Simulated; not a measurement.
## Charge state +1 of Te_F in MgF2 (P4_2/mnm)

Aim: the structure, spin and electronic states of Te_F in MgF2 (P4_2/mnm) with charge +1. The model is a cell of 72 host atoms with 1 F taken out and 1 Te put in.

Main program and level: unnamed code; plane-wave PAW DFT, PBEsol; relaxation and single points of a defect supercell at fixed charge in a uniform background.

## Step 1: Set-up

The cell holds 72 atoms: 24 Mg, 47 F and 1 Te. Cell: a = 9.279 Å, b = 9.279 Å, c = 9.191 Å, α = 90.0°, β = 90.0°, γ = 90.0°. It derives from MgF2 (space group P4_2/mnm). Nearest the centre at fractional (0.402, 0.598, 0.500): Te28 at 0.00 Å, Mg25 at 1.99 Å, Mg62 at 2.00 Å, Mg68 at 2.00 Å, F48 at 2.58 Å, F29 at 2.82 Å, F15 at 2.82 Å, F35 at 2.82 Å. The cell carries charge +1.

As a file:

```xyz
72
Lattice="9.2787 0.0000 0.0000 0.0000 9.2787 0.0000 0.0000 0.0000 9.1909" Properties=species:S:1:pos:R:3 pbc="T T T"
Mg    2.3197    2.3197    1.5318
Mg    0.0000    0.0000    0.0000
F     3.2315    3.2315    0.0000
F     3.7276    0.9118    1.5318
F     1.4079    1.4079    0.0000
F     0.9118    3.7276    1.5318
Mg    2.3197    2.3197    4.5955
Mg    0.0000    0.0000    3.0636
F     3.2315    3.2315    3.0636
F     3.7276    0.9118    4.5955
F     1.4079    1.4079    3.0636
F     0.9118    3.7276    4.5955
Mg    2.3197    2.3197    7.6591
Mg    0.0000    0.0000    6.1273
F     3.2315    3.2315    6.1273
F     3.7276    0.9118    7.6591
F     1.4079    1.4079    6.1273
F     0.9118    3.7276    7.6591
Mg    2.3197    6.9591    1.5318
Mg    0.0000    4.6394    0.0000
F     3.2315    7.8709    0.0000
F     3.7276    5.5512    1.5318
F     1.4079    6.0472    0.0000
F     0.9118    8.3669    1.5318
Mg    2.3197    6.9591    4.5955
Mg    0.0000    4.6394    3.0636
F     3.2315    7.8709    3.0636
Te    3.7276    5.5512    4.5955
F     1.4079    6.0472    3.0636
F     0.9118    8.3669    4.5955
Mg    2.3197    6.9591    7.6591
Mg    0.0000    4.6394    6.1273
F     3.2315    7.8709    6.1273
F     3.7276    5.5512    7.6591
F     1.4079    6.0472    6.1273
F     0.9118    8.3669    7.6591
Mg    6.9591    2.3197    1.5318
Mg    4.6394    0.0000    0.0000
F     7.8709    3.2315    0.0000
F     8.3669    0.9118    1.5318
F     6.0472    1.4079    0.0000
F     5.5512    3.7276    1.5318
Mg    6.9591    2.3197    4.5955
Mg    4.6394    0.0000    3.0636
F     7.8709    3.2315    3.0636
F     8.3669    0.9118    4.5955
F     6.0472    1.4079    3.0636
F     5.5512    3.7276    4.5955
Mg    6.9591    2.3197    7.6591
Mg    4.6394    0.0000    6.1273
F     7.8709    3.2315    6.1273
F     8.3669    0.9118    7.6591
F     6.0472    1.4079    6.1273
F     5.5512    3.7276    7.6591
Mg    6.9591    6.9591    1.5318
Mg    4.6394    4.6394    0.0000
F     7.8709    7.8709    0.0000
F     8.3669    5.5512    1.5318
F     6.0472    6.0472    0.0000
F     5.5512    8.3669    1.5318
Mg    6.9591    6.9591    4.5955
Mg    4.6394    4.6394    3.0636
F     7.8709    7.8709    3.0636
F     8.3669    5.5512    4.5955
F     6.0472    6.0472    3.0636
F     5.5512    8.3669    4.5955
Mg    6.9591    6.9591    7.6591
Mg    4.6394    4.6394    6.1273
F     7.8709    7.8709    6.1273
F     8.3669    5.5512    7.6591
F     6.0472    6.0472    6.1273
F     5.5512    8.3669    7.6591
```

Known beforehand: the electronic dielectric constant, (2.03, 2.03, 2.06), and the static one, (5.73, 5.73, 4.84), from a response run on this crystal (DFPT, PBEsol) at that run's own cell.

The cell's shortest repeat is 9.2 Å.

## Step 2: Relaxing the atoms, PBEsol

Each atom starts 0.05 Å or so off its site in a random direction: a symmetric start keeps its symmetry, and would miss off-centre moves and Jahn–Teller distortions. Forces are taken at one point at (¼, ¼, ¼). The cell holds 1 electron fewer than the neutral one, with a uniform background that keeps it neutral on the whole.

File qp1.relax/input.yaml:

```yaml
crystal:
  lattice:
    - [4.63936861, 0.0, 0.0]
    - [0.0, 4.63936861, 0.0]
    - [0.0, 0.0, 3.06364118]
  atoms:
    - { symbol: Mg, position: [0.5, 0.5, 0.5] }
    - { symbol: Mg, position: [0.0, 0.0, 0.0] }
    - { symbol: F, position: [0.69653738, 0.69653738, 0.0] }
    - { symbol: F, position: [0.80346262, 0.19653738, 0.5] }
    - { symbol: F, position: [0.30346262, 0.30346262, 0.0] }
    - { symbol: F, position: [0.19653738, 0.80346262, 0.5] }
  supercell: [2, 2, 3]
  defects: [{ substitution: { at: 27, symbol: Te } }]
total_charge: 1
basis:
  ecutwfc: 420
  xc_grid: 2
hamiltonian:
  xc: pbesol
  pseudopotentials: { kind: paw, paw: { folder: soft_1 }, xc_functional: pbe }
kpoints:
  mp_grid: { grid: [1, 1, 1], shift: [0.25, 0.25, 0.25] }
scf:
  occupations: { method: fixed }
  max_iter: 60
output:
  forces: true
  charged_corrections: { epsilon: [2.03, 2.03, 2.06], static_epsilon: [5.73, 5.73, 4.84] }
relax:
  f_tol: 0.02
  max_steps: 80
  random_displacement: { amplitude: 0.05, seed: 8519 }
checkpoint:
  write: "../qp1.relax.run"
  compress: false
  write_wavefunctions: true
  write_every: 100000
```

The run is started by

```bash
$ dft run input.yaml --threads 4 --pin off --max-ram 15073MiB --backend cpu --events-out ev --progress --plain --runs-dir out
```

Numbers of over 12 decimals in the logs are rounded to 6 here.

Log:

```text
[... repeated set-up lines and file paths are left out, and long positions are rounded to six places ...]
Engine: dft, aarch64-unknown-linux-gnu
Pseudopotentials: kind: paw
Pseudopotential: Mg, paw, valence charge 10, recommended cutoff 420 eV (normal), soft_1/Mg.paw
Pseudopotential: F, paw, valence charge 7, recommended cutoff 420 eV (normal), soft_1/F.paw
Pseudopotential: Te, paw, valence charge 16, recommended cutoff 420 eV (normal), soft_1/Te.paw
Functional definition: PBEsol
  exchange = pbesol_x
  correlation = pbesol_c
Crystal: 72 atoms, lattice volume = 791.292 Å³
Basis set: ecut = 420 eV, 15483 PW (Γ), exchange–correlation on 128×128×128 points (8 copies of the dense FFT grid, shifted against one another)
Bands: 364, of which v1, the nominal top of the filled ones, is band 292 counted from 1 (291 counted from 0)
Symmetry: 1 space group operations
k-points: 1
Non-local potential: Mg, projectors of the file, l = 0: 3, l = 1: 2, l = 2: 1
Non-local potential: F, projectors of the file, l = 0: 2, l = 1: 2, l = 2: 1
Non-local potential: Te, projectors of the file, l = 0: 2, l = 1: 2, l = 2: 2, l = 3: 1
PAW form: soft (Blöchl's): semilocal exchange-correlation on the pseudo side does not see the compensation charge
PAW frozen core: Mg, regenerated for the run's functional, and the local potential with it (the file was generated under x = pbe(κ = 0.804, μ = 0.219515), c = pbe(β = 0.066725))
PAW frozen core: F, regenerated for the run's functional, and the local potential with it (the file was generated under x = pbe(κ = 0.804, μ = 0.219515), c = pbe(β = 0.066725))
PAW frozen core: Te, regenerated for the run's functional, and the local potential with it (the file was generated under x = pbe(κ = 0.804, μ = 0.219515), c = pbe(β = 0.066725))
PAW one-centre angular grid: Mg, 110 points (default); XC on 64 Gauss nodes
PAW one-centre angular grid: F, 110 points (default); XC on 64 Gauss nodes
PAW one-centre angular grid: Te, 590 points (default); XC on 64 Gauss nodes
Initial density: superposition of atomic densities (chi_scale 0.1, normalization cell, long waves 16 % of neutral atoms scaled as one to the charged cell's electrons (reshape's long-wave potential 1.16 eV rms, cloud 1.98 Å wide))
Initial wavefunctions: pseudopotential atomic-orbital guess
Functional: x = pbesol(κ = 0.804, μ = 0.123457), c = pbesol(β = 0.046)
SCF iter   1: F=—  HF=-90566.971945 eV  |F-HF|=—  |Δ(HF+E_count)|=         —  Δρ=1.32e-1  dr2=1.50e2  ethr=3.10e-3  ⟨swp⟩=8.0  Hψ=1294  notcnv=0  defer=69
preconditioner: auto → Resta (q_TF=auto, 2.594 Å⁻¹)  ε∞=3.1  [insulator: Δε(μ)=0.206 eV  Ē_g=17.758 eV  n_scr=250 (ndim 8)  ℏωp=25.8 eV  f_vac=0.005  ε∞_Penn≈3.1]
SCF iter   2: F=—  HF=-90526.474941 eV  |F-HF|=—  |Δ(HF+E_count)|=    4.05e1  Δρ=5.92e-2  dr2=2.38e1  ethr=3.10e-3  ⟨swp⟩=4.0  Hψ=695  notcnv=0  defer=70
SCF iter   3: F=—  HF=-90521.333112 eV  |F-HF|=—  |Δ(HF+E_count)|=    5.14e0  Δρ=2.60e-2  dr2=5.89e0  ethr=3.10e-3  ⟨swp⟩=2.0  Hψ=554  notcnv=0  defer=68
SCF iter   4: F=—  HF=-90519.953922 eV  |F-HF|=—  |Δ(HF+E_count)|=    1.38e0  Δρ=1.86e-2  dr2=2.72e0  ethr=1.01e-3  ⟨swp⟩=3.0  Hψ=506  notcnv=0  defer=70
SCF iter   5: F=—  HF=-90520.222211 eV  |F-HF|=—  |Δ(HF+E_count)|=   2.68e-1  Δρ=1.60e-2  dr2=1.99e0  ethr=4.66e-4  ⟨swp⟩=3.0  Hψ=584  notcnv=0  defer=70
SCF iter   6: F=—  HF=-90519.952801 eV  |F-HF|=—  |Δ(HF+E_count)|=   2.69e-1  Δρ=8.34e-3  dr2=5.90e-1  ethr=3.40e-4  ⟨swp⟩=3.0  Hψ=484  notcnv=0  defer=70
SCF iter   7: F=—  HF=-90519.864577 eV  |F-HF|=—  |Δ(HF+E_count)|=   8.82e-2  Δρ=6.65e-3  dr2=3.82e-1  ethr=1.01e-4  ⟨swp⟩=3.0  Hψ=445  notcnv=0  defer=70
SCF iter   8: F=—  HF=-90519.823115 eV  |F-HF|=—  |Δ(HF+E_count)|=   4.15e-2  Δρ=4.86e-3  dr2=1.96e-1  ethr=6.55e-5  ⟨swp⟩=3.0  Hψ=537  notcnv=0  defer=70
SCF iter   9: F=—  HF=-90519.802889 eV  |F-HF|=—  |Δ(HF+E_count)|=   2.02e-2  Δρ=5.78e-3  dr2=2.93e-1  ethr=3.36e-5  ⟨swp⟩=3.0  Hψ=444  notcnv=0  defer=70
SCF iter  10: F=—  HF=-90519.889007 eV  |F-HF|=—  |Δ(HF+E_count)|=   8.61e-2  Δρ=1.50e-2  dr2=1.97e0  ethr=3.36e-5  ⟨swp⟩=3.0  Hψ=445  notcnv=0  defer=70  recentre
SCF iter  11: F=—  HF=-90519.813344 eV  |F-HF|=—  |Δ(HF+E_count)|=   7.57e-2  Δρ=5.45e-3  dr2=2.67e-1  ethr=3.36e-5  ⟨swp⟩=3.0  Hψ=444  notcnv=0  defer=70
SCF iter  12: F=—  HF=-90519.802529 eV  |F-HF|=—  |Δ(HF+E_count)|=   1.08e-2  Δρ=5.08e-3  dr2=2.32e-1  ethr=3.36e-5  ⟨swp⟩=2.0  Hψ=298  notcnv=0  defer=70
SCF iter  13: F=—  HF=-90519.865441 eV  |F-HF|=—  |Δ(HF+E_count)|=   6.29e-2  Δρ=1.85e-2  dr2=2.89e0  ethr=3.36e-5  ⟨swp⟩=3.0  Hψ=444  notcnv=0  defer=70  recentre
SCF iter  14: F=—  HF=-90519.819368 eV  |F-HF|=—  |Δ(HF+E_count)|=   4.61e-2  Δρ=1.47e-2  dr2=1.88e0  ethr=3.36e-5  ⟨swp⟩=2.0  Hψ=298  notcnv=0  defer=70
SCF iter  15: F=—  HF=-90519.803504 eV  |F-HF|=—  |Δ(HF+E_count)|=   1.59e-2  Δρ=3.60e-3  dr2=1.16e-1  ethr=3.36e-5  ⟨swp⟩=2.0  Hψ=392  notcnv=0  defer=70
SCF iter  16: F=—  HF=-90519.803011 eV  |F-HF|=—  |Δ(HF+E_count)|=   4.93e-4  Δρ=2.40e-3  dr2=4.98e-2  ethr=1.98e-5  ⟨swp⟩=1.0  Hψ=297  notcnv=0  defer=70
SCF iter  17: F=—  HF=-90519.801118 eV  |F-HF|=—  |Δ(HF+E_count)|=   1.89e-3  Δρ=2.06e-3  dr2=3.64e-2  ethr=8.53e-6  ⟨swp⟩=1.0  Hψ=297  notcnv=0  defer=70
SCF iter  18: F=—  HF=-90519.800844 eV  |F-HF|=—  |Δ(HF+E_count)|=   2.74e-4  Δρ=2.06e-3  dr2=3.64e-2  ethr=6.24e-6  ⟨swp⟩=1.0  Hψ=297  notcnv=0  defer=70
SCF iter  19: F=—  HF=-90519.800528 eV  |F-HF|=—  |Δ(HF+E_count)|=   3.15e-4  Δρ=1.80e-3  dr2=2.75e-2  ethr=6.23e-6  ⟨swp⟩=1.0  Hψ=297  notcnv=0  defer=70
SCF iter  20: F=—  HF=-90519.799596 eV  |F-HF|=—  |Δ(HF+E_count)|=   9.32e-4  Δρ=1.07e-3  dr2=9.73e-3  ethr=4.71e-6  ⟨swp⟩=1.0  Hψ=297  notcnv=0  defer=70
SCF iter  21: F=—  HF=-90519.801265 eV  |F-HF|=—  |Δ(HF+E_count)|=   1.67e-3  Δρ=3.90e-4  dr2=1.35e-3  ethr=1.67e-6  ⟨swp⟩=1.0  Hψ=364  notcnv=0  defer=70
SCF iter  22: F=—  HF=-90519.801338 eV  |F-HF|=—  |Δ(HF+E_count)|=   7.33e-5  Δρ=9.71e-4  dr2=8.20e-3  ethr=2.31e-7  ⟨swp⟩=1.0  Hψ=297  notcnv=0  defer=70  recentre
SCF iter  23: F=—  HF=-90519.801269 eV  |F-HF|=—  |Δ(HF+E_count)|=   6.89e-5  Δρ=5.70e-4  dr2=2.88e-3  ethr=2.31e-7  ⟨swp⟩=2.0  Hψ=298  notcnv=0  defer=70
SCF iter  24: F=—  HF=-90519.801290 eV  |F-HF|=—  |Δ(HF+E_count)|=   2.06e-5  Δρ=1.01e-3  dr2=9.00e-3  ethr=2.31e-7  ⟨swp⟩=1.0  Hψ=297  notcnv=0  defer=70  recentre
SCF iter  25: F=—  HF=-90519.801262 eV  |F-HF|=—  |Δ(HF+E_count)|=   2.80e-5  Δρ=1.97e-4  dr2=3.37e-4  ethr=2.31e-7  ⟨swp⟩=1.0  Hψ=297  notcnv=0  defer=70
SCF iter  26: F=—  HF=-90519.801259 eV  |F-HF|=—  |Δ(HF+E_count)|=   2.09e-6  Δρ=8.61e-5  dr2=6.55e-5  ethr=5.77e-8  ⟨swp⟩=1.0  Hψ=297  notcnv=0  defer=70
[...]
relax step  12: F+E_penalty+E_count = -90530.57082671 eV  Δ(F+E_penalty+E_count) = -4.042e-2 eV  max|allowed force component| = 1.365e-1 eV/Å  Δτ_max = 0.0407 Å  (5 SCF iters, dr2 threshold 6.36e-5 eV, accepted)
relax step  13: F+E_penalty+E_count = -90530.57434611 eV  Δ(F+E_penalty+E_count) = -3.519e-3 eV  max|allowed force component| = 2.800e-1 eV/Å  Δτ_max = 0.2000 Å  (7 SCF iters, dr2 threshold 5.15e-6 eV, accepted)
relax step  14: F+E_penalty+E_count = -90530.60300628 eV  Δ(F+E_penalty+E_count) = -2.866e-2 eV  max|allowed force component| = 1.502e-1 eV/Å  Δτ_max = 0.1168 Å  (6 SCF iters, dr2 threshold 2.17e-5 eV, accepted)
relax step  15: F+E_penalty+E_count = -90530.62786204 eV  Δ(F+E_penalty+E_count) = -2.486e-2 eV  max|allowed force component| = 1.516e-1 eV/Å  Δτ_max = 0.2000 Å  (7 SCF iters, dr2 threshold 6.50e-6 eV, accepted)
relax step  16: F+E_penalty+E_count = -90530.64495765 eV  Δ(F+E_penalty+E_count) = -1.710e-2 eV  max|allowed force component| = 1.979e-1 eV/Å  Δτ_max = 0.0543 Å  (6 SCF iters, dr2 threshold 6.62e-6 eV, accepted)
relax step  17: F+E_penalty+E_count = -90530.74236189 eV  Δ(F+E_penalty+E_count) = -9.740e-2 eV  max|allowed force component| = 4.526e-1 eV/Å  Δτ_max = 0.2000 Å  (7 SCF iters, dr2 threshold 3.92e-5 eV, accepted)
relax step  18: F+E_penalty+E_count = -90530.92030730 eV  Δ(F+E_penalty+E_count) = -1.779e-1 eV  max|allowed force component| = 4.716e-1 eV/Å  Δτ_max = 0.1942 Å  (6 SCF iters, dr2 threshold 1.00e-4 eV, accepted)
relax step  19: F+E_penalty+E_count = -90531.09734266 eV  Δ(F+E_penalty+E_count) = -1.770e-1 eV  max|allowed force component| = 2.891e-1 eV/Å  Δτ_max = 0.1974 Å  (6 SCF iters, dr2 threshold 1.00e-4 eV, accepted)
relax step  20: F+E_penalty+E_count = -90531.23773216 eV  Δ(F+E_penalty+E_count) = -1.404e-1 eV  max|allowed force component| = 3.490e-1 eV/Å  Δτ_max = 0.1163 Å  (6 SCF iters, dr2 threshold 3.14e-5 eV, accepted)
relax step  21: F+E_penalty+E_count = -90531.35795005 eV  Δ(F+E_penalty+E_count) = -1.202e-1 eV  max|allowed force component| = 3.777e-1 eV/Å  Δτ_max = 0.1951 Å  (6 SCF iters, dr2 threshold 4.58e-5 eV, accepted)
relax step  22: F+E_penalty+E_count = -90531.41646144 eV  Δ(F+E_penalty+E_count) = -5.851e-2 eV  max|allowed force component| = 1.647e-1 eV/Å  Δτ_max = 0.2000 Å  (6 SCF iters, dr2 threshold 1.00e-4 eV, accepted)
relax step  23: F+E_penalty+E_count = -90531.37311993 eV  Δ(F+E_penalty+E_count) = +4.334e-2 eV  max|allowed force component| = 3.642e-1 eV/Å  Δτ_max = 0.2000 Å  (7 SCF iters, dr2 threshold 5.16e-6 eV, rejected (line search))
relax step  24: F+E_penalty+E_count = -90531.42721701 eV  Δ(F+E_penalty+E_count) = -1.076e-2 eV  max|allowed force component| = 6.020e-2 eV/Å  Δτ_max = 0.0354 Å  (8 SCF iters, accepted)
relax step  25: F+E_penalty+E_count = -90531.42849006 eV  Δ(F+E_penalty+E_count) = -1.273e-3 eV  max|allowed force component| = 1.121e-2 eV/Å  Δτ_max = 0.0122 Å  (6 SCF iters, dr2 threshold 4.84e-7 eV, accepted)
iter 1 solved again at ethr=3.78e-11 eV; its pass at ethr=3.10e-3 eV (dr2=2.21e-7 eV) is discarded
SCF iter   1: F=—  HF=-90531.428491 eV  |F-HF|=—  |Δ(HF+E_count)|=         —  Δρ=6.73e-6  dr2=2.21e-7  ethr=3.78e-11  ⟨swp⟩=2.0  Hψ=927  notcnv=0  defer=67
SCF iter   2: F=-90531.428490 eV  HF=-90531.428490 eV  |F-HF|=6.32e-9  |Δ(HF+E_count)|=   1.11e-6  Δρ=2.56e-6  dr2=3.65e-8  ethr=1.71e-11  ⟨swp⟩=3.0  Hψ=1371  notcnv=0
SCF 26 converged in 2 iterations: F = -90531.428490 eV  dr2 = 3.65e-8
relax step  26: F+E_penalty+E_count = -90531.42849016 eV  Δ(F+E_penalty+E_count) = -1.015e-7 eV  max|allowed force component| = 1.124e-2 eV/Å  Δτ_max = 0.0000 Å  (2 SCF iters, accepted)
NSCF: frozen V_eff on 1 k-points
the band table was solved once a step of the walk had ended and its energy, with any forces and stress, was formed, with the checks that follow a solve (1511 applications of the Hamiltonian). They found nothing against the state; [...]
SCF converged after 2 iterations
Free energy (F): -90531.428490 eV
Harris-Foulkes:  -90531.428490 eV  (|F-HF|=6.32e-9)
Internal energy: -90531.428490 eV  (E = F + TS)
E sigma→0 (E₀):  -90531.428490 eV
Fermi energy:    6.093787 eV
--- Per-component energies (eV) ---
  E_band       = -9910.148512
  E_kinetic    = 11226.442515
  E_local      = -66674.635284  (includes V_loc(G=0)·N_el)
  E_nonlocal   = 8868.232975
  E_hartree    = 23532.448636
  E_xc         = -4350.269462
  E_vxc        = -5564.262736  (∫ρ·V_xc dr)
  E_paw        = -20867.589460  (= ΣΔE_a)
  E_vpaw       = -4830.853117  (= ΣTr[D̂ρ^β])
  E_aug_tail   = 0.028064  (compensation charges beyond the density's cutoff)
  E_ewald      = -42269.868787
  E_core_change = 3.782312  (= ΣΔE_core)
  E_smearing   = -0.000000  (= −TS)
  E_closure    = -0.000000  (closes the sum)
  E_deformation_potential = 13.296008  (in the stress; not in F)
  Σ components = -90531.428490   (vs F -90531.428490, Δ=0.00e0)
--- Forces (eV/Å), atoms counted from 1 ---
  atom   1  Mg     0.00379258     0.00644101     0.00830225
  atom   2  Mg    -0.00376044    -0.00462539     0.00313892
  [... 12 atoms left out ...]
  atom  15  F     -0.00041809     0.00031258     0.00131336
  [... 9 atoms left out ...]
  atom  25  Mg    -0.00355125    -0.00570996     0.00548115
  [... 2 atoms left out ...]
  atom  28  Te    -0.00052060     0.00072858    -0.00379321
  atom  29  F      0.00068378     0.00272405     0.00161317
  [... 3 atoms left out ...]
  atom  33  F      0.00348105     0.00500488     0.00298073
  [... 1 atom left out ...]
  atom  35  F      0.00582928    -0.00107758    -0.00211882
  [... 12 atoms left out ...]
  atom  48  F     -0.00274089     0.00080549     0.00362801
  [... 13 atoms left out ...]
  atom  62  Mg    -0.00314131     0.00487215    -0.00006825
  [... 5 atoms left out ...]
  atom  68  Mg     0.00348872     0.01124195    -0.00395273
  [... 2 atoms left out ...]
  atom  71  F     -0.00262667    -0.00442824    -0.00107278
  [... 1 atom left out ...]
  max |Σ_I F_I| component: 1.55e-4 eV/Å
--- Charged-cell corrections in eV (Makov–Payne, q = +1.000 e, ε = [5.730, 5.730, 4.840]) ---
  F (periodic)     = -90531.428490  (uncorrected; the corrections below are reported, never added to it)
  E_corr1          = +0.406973  (monopole, q²α_M/2ε̄L, of the cell on which ε is isotropic)
  F Makov-Payne    = -90531.021517  (F + E_corr1; no measured alignment; for a localised charge, not one spread in a band: unchecked)
  no potential alignment in this run, which stands beside a crystal: run the host's input off dft write-host-input, and read the two finished runs by dft place-levels (neither reads a slab, a wire or a sheet, whose cell leaves a vacuum)
--- Band table (eV) ---
  k-point 0: bands = ["-68.4284", "-68.1387", "-68.0403", "-67.9476", [... 356 left out ...] "18.1338", "18.1912", "18.2590", "18.2825"]
--- Relaxed structure (26 steps of the walk, 25 accepted, 0 SCFs on fresh bases) ---
  F+E_penalty+E_count = -90531.42849016 eV   max|allowed force component| = 1.124e-2 eV/Å
  atoms:
    - { symbol: Mg, position: [0.252408, 0.243704, 0.165718] }
    - { symbol: Mg, position: [-0.001235, -0.007442, 0.001189] }
    [... 12 atoms left out ...]
    - { symbol: F, position: [0.348168, 0.332102, 0.671721] }
    [... 9 atoms left out ...]
    - { symbol: Mg, position: [0.264683, 0.936980, 0.504477] }
    [... 2 atoms left out ...]
    - { symbol: Te, position: [0.336937, 0.647800, 0.491272] }
    - { symbol: F, position: [0.174232, 0.624531, 0.334808] }
    [... 3 atoms left out ...]
    - { symbol: F, position: [0.349376, 0.880676, 0.690090] }
    [... 1 atom left out ...]
    - { symbol: F, position: [0.115095, 0.657827, 0.706215] }
    [... 12 atoms left out ...]
    - { symbol: F, position: [0.594200, 0.393623, 0.498687] }
    [... 13 atoms left out ...]
    - { symbol: Mg, position: [0.515006, 0.487376, 0.319128] }
    [... 5 atoms left out ...]
    - { symbol: Mg, position: [0.505357, 0.472348, 0.677488] }
    [... 2 atoms left out ...]
    - { symbol: F, position: [0.633079, 0.644836, 0.656344] }
    [... 1 atom left out ...]
```

Elapsed: 6.3 min, on 4 threads of Arm Neoverse V1, shared host; peak memory 1.7 GiB.

(Part 1 of 2 ends here.)

[Logs are printed without paths, hosts, clocks, repeated set-up lines and the standing remarks that a program may print on its own settings, such as how far it seeks lower states.]

[Hosts, paths, dates, database ids (printed as entryN), source tags and the programs' standing remarks are cut or masked in the printed files.]

[A defect's name tells the site on which it was built; relaxed atoms can leave that site.]

[For some hosts the program warned that the k-mesh of the response run may be too coarse for force constants and the static dielectric constant; such warnings are not shown here.]
